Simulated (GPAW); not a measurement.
# GaP (F-43m): one start, several treatments of the self-energy

Wanted: the gap of GaP (F-43m) under several approximations, with cost.

Method: LDA and many-body steps on it, plane waves, in GPAW 26.7.0.

**Experimental background.**

- Gap 2.25 ± 0.04 eV: optical gap from Tauc plot (fundamental, indirect); spectroscopic ellipsometry, Tauc-Lorentz fit and Tauc plot; 300 K; film (GaP layer on Si reference sample) on Si (“Assessment of GaPSb/Si tandem material association properties for photoelectrochemical cells”, 2020, arxiv:2002.02774).

## 1. The structure

Symmetry: F-43m, No. 216, cubic system. The conventional cell has a = 5.450 Å, b = 5.450 Å, c = 5.450 Å, α = 90.00°, β = 90.00°, γ = 90.00°. Nearest to Ga lie 4 P at 2.36 Å. Nearest to P lie 4 Ga at 2.36 Å. Farther neighbours are not listed.

Structure file:

```cif
data_structure
_symmetry_space_group_name_H-M 'F-43m'
_symmetry_Int_Tables_number 216
_cell_length_a 5.4505
_cell_length_b 5.4505
_cell_length_c 5.4505
_cell_angle_alpha 90.000
_cell_angle_beta 90.000
_cell_angle_gamma 90.000
_cell_volume 161.92
loop_
_atom_site_label
_atom_site_type_symbol
_atom_site_symmetry_multiplicity
_atom_site_Wyckoff_symbol
_atom_site_fract_x
_atom_site_fract_y
_atom_site_fract_z
_atom_site_occupancy
Ga1 Ga 4 a 0.00000 0.00000 0.00000 1
P1 P 4 d 0.25000 0.25000 0.75000 1
```

The cell and positions come from the Crystallography Open Database and are kept as given unless a step says otherwise.

## 2. Empty states on the mesh, 6×6×6 mesh, 222 bands

This step: GPAW 26.7.0; DFT, LDA, plane waves, PAW.

The sums over transitions need many empty states on a uniform mesh; this step solves for them.

The input, run.py:

```python
import json
import numpy as np
from gpaw.mpi import world
from gpaw import GPAW

calc = GPAW('gs.gpw').fixed_density(kpts={'size': (6, 6, 6), 'gamma': True},
    parallel={'domain': 1, 'band': 1},
    txt='nscf.txt')
calc.diagonalize_full_hamiltonian(nbands=222)
calc.write('full.gpw', mode='all')
res = {}
kpts = calc.get_ibz_k_points()
res['kpts'] = kpts
res['eigenvalues'] = [calc.get_eigenvalues(kpt=k) for k in range(len(kpts))]
res['n_electrons'] = calc.get_number_of_electrons()

if world.rank == 0:
    with open('result.json', 'w') as f:
        json.dump(res, f, default=lambda x: x.tolist())
```

The run is started by

```
$ mpirun -n 4 gpaw python run.py
```

Numbers of over 12 decimals in the logs are rounded to 6 here.

Output:

```text
Diagonalizing LCAO Hamiltonian
Converting LCAO to pw mode
convergence criteria:
- Maximum integral of absolute [eigenst]ate change: 4e-08 eV^2 / valence electron
maximum number of iterations: 100

SCF iterations
|iter     |     time |      energy | eigst |  dens |
|iter:   1|  |             | +1.05 |       |
|iter:   2|  |             | -0.20 |       |
|iter:   3|  |             | -2.02 |       |
[...]
|iter:   7|  |             | -5.78 |       |
|iter:   8|  |             | -6.96 |       |
|iter:   9|  |             | -7.75c|       |
SCF steps: 9
  __  _  _
 | _ |_)|_||  |
 |__||  | ||/\| - 26.7.0

Input parameters:
  mode=PW(ecut=450.000000),
  convergence={'density': 1e-06, 'bands': -3},
  gpts=array([20, 20, 20]),
  kpts=MonkhorstPack(size=(6, 6, 6), gamma=True),
  maxiter=100,
  nbands=11,
  occupations=Occupations(name='fermi-dirac', width=0.001, fixmagmom=False),
  parallel={'domain': 1, 'band': 1},
  xc=XC(name='LDA')
Matrix size: 899x899
# Writing to full.gpw (mode='all')
  [... matrices ...]

timing:  # [seconds]
  Total: 2.815  # ━━━━━━━━━━━━━━━━━━━━━━━━━━━━━━━━━━━━━━━━━━━━━━━━━━━━━━━━━━━
```

Run time: 6.9 s. Hardware: 4 MPI ranks of Intel Xeon 6975P-C (Granite Rapids), shared host; peak memory 0.98 GiB.

This step gave:

```
gap                                                           : 1.514 eV
k of the valence top                                          : 0, 0, 0
k of the conduction bottom                                    : 0.5, 0.5, 0
least direct gap                                              : 1.687 eV
k points computed                                             : 16
lowest point of the top converged band, above the valence top : 164.0906 eV
```

On this mesh the gap is 1.514 eV.

## 3. G0W0, Godby-Needs plasmon pole

G0W0 replaces the xc potential by the self-energy, built once from these orbitals. Only a window of levels is corrected, while the sums run over the empty bands that the input names.

This step: G0W0 with a vertex from the rALDA kernel on LDA, plane waves, PAW.

The input, run.py:

```python
import json
import numpy as np
from gpaw.mpi import world
from gpaw.response.g0w0 import G0W0

gw = G0W0('full.gpw',
    filename='gw',
    kpts=[0, 12],
    bands=(2, 6),
    ecut=175,
    nbands=212,
    integrate_gamma='WS',
    ppa=True,
    xc='rALDA',
    fxc_mode=None,
    fxc_modes=['GWP', 'GWS', 'GWG'],
    do_GW_too=True)
gw.calculate()
res = {mode: {k: v for k, v in r.items() if k != 'sigma_eskwn'}
       for mode, r in gw.all_results.items()}

if world.rank == 0:
    with open('result.json', 'w') as f:
        json.dump(res, f, default=lambda x: x.tolist())
```

The run is started by

```
$ mpirun -n 4 gpaw python run.py
```

Output:

```text
Using integrator: PointIntegrator
FrequencyGridDescriptor(from 0.000+0.000j to 0.000+27.211j eV, 2 points)
Nonperiodic BCs:  [False False False]
Using integrator: PointIntegrator
FrequencyGridDescriptor(from 0.000+0.000j to 0.000+27.211j eV, 2 points)
Nonperiodic BCs:  [False False False]
  ___  _ _ _
 |   || | | |
 | | || | | |
 |__ ||_____|
 |___|

BZ k-points: Symmetries present (total): 24

  [... matrices ...]
216 k-points: 6 x 6 x 6 Monkhorst-Pack grid + [1/12,1/12,1/12]
16 k-points in the irreducible part of the Brillouin zone
       k-points in crystal coordinates                weights
   0:     0.00000000    0.00000000    0.00000000          1/216
   1:     0.16666667    0.16666667    0.00000000          6/216
   2:     0.16666667    0.16666667    0.16666667          8/216
   3:     0.33333333    0.16666667    0.16666667         12/216
   4:     0.33333333    0.33333333   -0.33333333         12/216
   5:     0.33333333    0.33333333    0.00000000          6/216
   6:     0.33333333    0.33333333    0.16666667         24/216
   7:     0.33333333    0.33333333    0.33333333          8/216
   8:     0.50000000    0.33333333   -0.33333333         24/216
   9:     0.50000000    0.33333333   -0.16666667         12/216
          ...
  15:     0.50000000    0.50000000    0.50000000          4/216

Distributing spins, k-points and bands (1 x 2 x 4) over 4 processes
Number of blocks: 1

Quasi particle states:
k-points (IBZ indices): [0, 12]
Band range: (2, 6)
  [... matrices ...]
Computational parameters:
Plane wave cut-off: 175 eV
Number of bands: 212
Coulomb cutoff: None
Broadening: 0.1 eV

fxc modes: GW, GWG, GWP, GWS
Kernel: rALDA
Using Godby-Needs plasmon-pole approximation:
  Fitting energy: i*E0, E0 = 1.000 Hartree
Summing all q:

Calculating screened Coulomb potential
No Coulomb truncation
FrequencyGridDescriptor(from 0.000+0.000j to 0.000+27.211j eV, 2 points)
Removing empty qpoint cache files...

Calculating chi0 body with:
    Ground state adapter containing:
    Number of spins: 1
    Number of kpoints: 216
    Number of irreducible kpoints: 16
    Number of completely occupied states: 4
    Number of partially occupied states: 4
    Occupied states memory: 0.48828125 M / cpu

    Linear response parametrization:
    q_c: [1.3877787807814457e-17, 1.3877787807814457e-17, 1.3877787807814457e-17]
    Number of frequency points: 2
    Planewave cutoff: 175.0
    Number of bands: 212
    Number of planewaves: 181
    Broadening (eta): 1e-06
    comm.size: 4
    kncomm.size: 4
    blockcomm.size: 1

    Memory estimate of potentially large arrays:
        chi0_wGG: 0.999786 M / cpu
Integrating chi0 body.

Symmetries of q_c:
    Direct symmetries (Uq -> q): 24
    Indirect symmetries (TUq -> q): 24
In total 48 allowed symmetries.

  [... matrices ...]
16 groups of equivalent kpoints. 92.592593% reduction.

Integral kind: response function
Integrating chi0 head and wings.

Symmetries of q_c:
    Direct symmetries (Uq -> q): 24
    Indirect symmetries (TUq -> q): 24
In total 48 allowed symmetries.

  [... matrices ...]
16 groups of equivalent kpoints. 92.592593% reduction.

Integral kind: response function wings
Calculating rALDA kernel at 175.0 eV cutoff
q point 0 complete
q point 1 complete
q point 2 complete
q point 3 complete
q point 4 complete
q point 5 complete
q point 6 complete
q point 7 complete
q point 8 complete
q point 9 complete
q point 10 complete
[... the further q-points ...]

Results:
f:      Occupation numbers
eps:     KS-eigenvalues [eV]
vxc:     KS vxc [eV]
exx:     Exact exchange [eV]
sigma:   Self-energies [eV]
dsigma:  Self-energy derivatives
Z:       Renormalization factors
qp:      QP-energies [eV]

k-point 0 (0): (0.000, 0.000, 0.000)                GWP
band       f     eps     vxc     exx   sigma  dsigma       Z      qp
                                                                  GWP
   2   1.000   4.711 -15.047 -16.392   0.673  -0.310   0.764   4.198
   3   1.000   4.711 -15.047 -16.392   0.673  -0.310   0.764   4.198
   4   0.000   6.398 -15.761 -11.058  -3.868  -0.288   0.776   7.046
   5   0.000   8.546 -12.381  -7.538  -4.265  -0.284   0.779   8.996
                                                                  GWS
   2   1.000   4.711 -15.047 -16.392   1.325  -0.264   0.791   4.695
   3   1.000   4.711 -15.047 -16.392   1.325  -0.264   0.791   4.695
[...]
GWG
[...]
GW
[...]
k-point 1 (12): (0.500, 0.500, 0.000)                GWP
band       f     eps     vxc     exx   sigma  dsigma       Z      qp
                                                                  GWP
[...]
GWS
[...]
GWG
[...]
GW
[...]
3   1.000   2.021 -13.297 -15.779   1.843  -0.310   0.763   1.534
   4   0.000   6.224 -10.622  -6.567  -3.757  -0.249   0.801   6.463
   5   0.000   6.422 -11.922  -7.630  -3.753  -0.259   0.794   6.850
```

Wall time 14 min (4 MPI ranks); peak memory 3 GiB; 51 min of CPU time.

Numbers from this step:

```
gap with the vertex in the polarisability    : 2.143 eV
gap with the vertex in the self-energy       : 2.285 eV
gap with the vertex in both                  : 2.227 eV
G0W0 gap on the points computed              : 2.204 eV
least direct G0W0 gap on the computed points : 2.914 eV
Z at the valence top                         : 0.7744
Z at the conduction bottom                   : 0.8010
starting gap on the mesh                     : 1.514 eV
k of the valence top                         : 0, 0, 0
k of the conduction bottom                   : 0.5, 0.5, 0
```

The gap on the mesh goes from 1.51 eV to 2.20 eV, a correction of +0.69 eV.

## 4. G0W0 with rALDA vertex

run.py: that of step 3 with these lines changed.

```diff
@@ -9,4 +9,4 @@
     bands=(2, 6),
-    ecut=175,
-    nbands=212,
+    ecut=105,
+    nbands=98,
     integrate_gamma='WS',
@@ -14,5 +14,3 @@
     xc='rALDA',
-    fxc_mode=None,
-    fxc_modes=['GWP', 'GWS', 'GWG'],
-    do_GW_too=True)
+    fxc_mode='GWG')
 gw.calculate()
```

The run is started by

```
$ mpirun -n 4 gpaw python run.py
```

Output:

```text
Using integrator: PointIntegrator
FrequencyGridDescriptor(from 0.000+0.000j to 0.000+27.211j eV, 2 points)
Nonperiodic BCs:  [False False False]
Using integrator: PointIntegrator
FrequencyGridDescriptor(from 0.000+0.000j to 0.000+27.211j eV, 2 points)
Nonperiodic BCs:  [False False False]
  ___  _ _ _
 |   || | | |
 | | || | | |
 |__ ||_____|
 |___|

BZ k-points: Symmetries present (total): 24

  [... matrices ...]
216 k-points: 6 x 6 x 6 Monkhorst-Pack grid + [1/12,1/12,1/12]
16 k-points in the irreducible part of the Brillouin zone
       k-points in crystal coordinates                weights
   0:     0.00000000    0.00000000    0.00000000          1/216
   1:     0.16666667    0.16666667    0.00000000          6/216
   2:     0.16666667    0.16666667    0.16666667          8/216
[...]
9:     0.50000000    0.33333333   -0.16666667         12/216
          ...
  15:     0.50000000    0.50000000    0.50000000          4/216

Distributing spins, k-points and bands (1 x 2 x 4) over 4 processes
Number of blocks: 1

Quasi particle states:
k-points (IBZ indices): [0, 12]
Band range: (2, 6)
  [... matrices ...]
Computational parameters:
Plane wave cut-off: 105 eV
Number of bands: 98
Coulomb cutoff: None
Broadening: 0.1 eV

fxc modes: GWG
Kernel: rALDA
Using Godby-Needs plasmon-pole approximation:
  Fitting energy: i*E0, E0 = 1.000 Hartree
Summing all q:

Calculating screened Coulomb potential
No Coulomb truncation
FrequencyGridDescriptor(from 0.000+0.000j to 0.000+27.211j eV, 2 points)
Removing empty qpoint cache files...

Calculating chi0 body with:
    Ground state adapter containing:
    Number of spins: 1
    Number of kpoints: 216
    Number of irreducible kpoints: 16
    Number of completely occupied states: 4
[...]
Linear response parametrization:
    q_c: [1.3877787807814457e-17, 1.3877787807814457e-17, 1.3877787807814457e-17]
    Number of frequency points: 2
    Planewave cutoff: 105.0
    Number of bands: 98
    Number of planewaves: 113
    Broadening (eta): 1e-06
    comm.size: 4
    kncomm.size: 4
    blockcomm.size: 1

    Memory estimate of potentially large arrays:
        chi0_wGG: 0.389679 M / cpu
Integrating chi0 body.

Symmetries of q_c:
    Direct symmetries (Uq -> q): 24
    Indirect symmetries (TUq -> q): 24
In total 48 allowed symmetries.

  [... matrices ...]
16 groups of equivalent kpoints. 92.592593% reduction.

Integral kind: response function
Integrating chi0 head and wings.

Symmetries of q_c:
    Direct symmetries (Uq -> q): 24
    Indirect symmetries (TUq -> q): 24
In total 48 allowed symmetries.

  [... matrices ...]
16 groups of equivalent kpoints. 92.592593% reduction.

Integral kind: response function wings
Calculating rALDA kernel at 105.0 eV cutoff
q point 0 complete
q point 1 complete
q point 2 complete
[...]
q point 9 complete
q point 10 complete
[... the further q-points ...]

Results:
f:      Occupation numbers
eps:     KS-eigenvalues [eV]
vxc:     KS vxc [eV]
exx:     Exact exchange [eV]
sigma:   Self-energies [eV]
dsigma:  Self-energy derivatives
Z:       Renormalization factors
qp:      QP-energies [eV]

k-point 0 (0): (0.000, 0.000, 0.000)                GWG
band       f     eps     vxc     exx   sigma  dsigma       Z      qp
                                                                  GWG
   2   1.000   4.711 -15.047 -16.392   1.341  -0.278   0.783   4.708
   3   1.000   4.711 -15.047 -16.392   1.341  -0.278   0.783   4.708
   4   0.000   6.398 -15.761 -11.058  -3.234  -0.260   0.793   7.563
[...]
k-point 1 (12): (0.500, 0.500, 0.000)                GWG
band       f     eps     vxc     exx   sigma  dsigma       Z      qp
                                                                  GWG
[...]
4   0.000   6.224 -10.622  -6.567  -3.209  -0.232   0.812   6.911
   5   0.000   6.422 -11.922  -7.630  -3.237  -0.244   0.804   7.270
```

Elapsed: 2 min, on 4 MPI ranks; peak memory 1.9 GiB.

Numbers from this step:

- quasiparticle gap on the points computed: 2.203 eV
- least direct quasiparticle gap on the computed points: 2.855 eV
- Z at the valence top: 0.7828
- Z at the conduction bottom: 0.8116
- starting gap on the mesh: 1.514 eV
- k of the valence top: 0, 0, 0
- k of the conduction bottom: 0.5, 0.5, 0

Against G0W0 in GPAW (6×6×6 mesh, 212 bands, screening to 175 eV, Godby-Needs plasmon pole), the gap moves by −0.001 eV.

## 5. Side by side

Times are wall times on 4 MPI ranks of Intel Xeon 6975P-C (Granite Rapids), shared host, good to a factor of about two.

```csv
run,mesh,bands,screening cutoff (eV),DFT gap (eV),gap on the mesh (eV),direct (eV),time
"G0W0, Godby-Needs plasmon pole",6×6×6,212,175,1.514,2.204,2.914,14 min
G0W0 with rALDA vertex,6×6×6,98,105,1.514,2.203,2.855,2 min
```

## 6. Outcome

```yaml
g0w0_godby_needs_plasmon_pole: 2.204 eV
g0w0_with_ralda_vertex: 2.203 eV
known_limits: not at the basis limit; no spin-orbit coupling
```

In words: G0W0 with rALDA vertex: no change against G0W0, Godby-Needs plasmon pole, at other bands or cutoff, so not like for like. With the rALDA kernel as a vertex the gap is 2.14 eV (in the polarisability), 2.28 eV (in the self-energy) and 2.23 eV (in both), against 2.20 eV without. Against experiment, by G0W0, Godby-Needs plasmon pole: the gap of 2.20 eV lies −0.05 eV from the measured 2.25 ± 0.04 eV (indirect, 300 K, on Si, 2020). These are gaps on the mesh, at modest bands and cutoff. The calculation has static nuclei and no excitons; a measured gap holds zero-point and thermal motion, which mostly lowers it. Bands and cutoff are finite, so the gap is not at the basis limit. The miss can reach some tenths of an eV and take either sign; the mesh is an error of its own. These stock PAW sets were not made for GW; the filled d or f shell of Ga lies in the frozen core, which bears on start and correction. In the G0W0 runs levels were corrected at 2 k points alone, so a gap called «on the mesh» is the least over those, and an edge elsewhere would be missed. The many-body steps are scalar-relativistic: spin-orbit coupling is not in them.

[Paths, hosts, dates, memory and timing lines, banners, echoed tables and standing remarks are left out of the program output.]

[Logs are printed without paths, hosts, clocks, repeated set-up lines and the standing remarks that a program may print on its own settings, such as how far it seeks lower states.]

[Runs of the session that timed out or met a known fault of the program may be left out.]

[Hosts, paths, dates, database ids (printed as entryN), source tags and the programs' standing remarks are cut or masked in the printed files.]
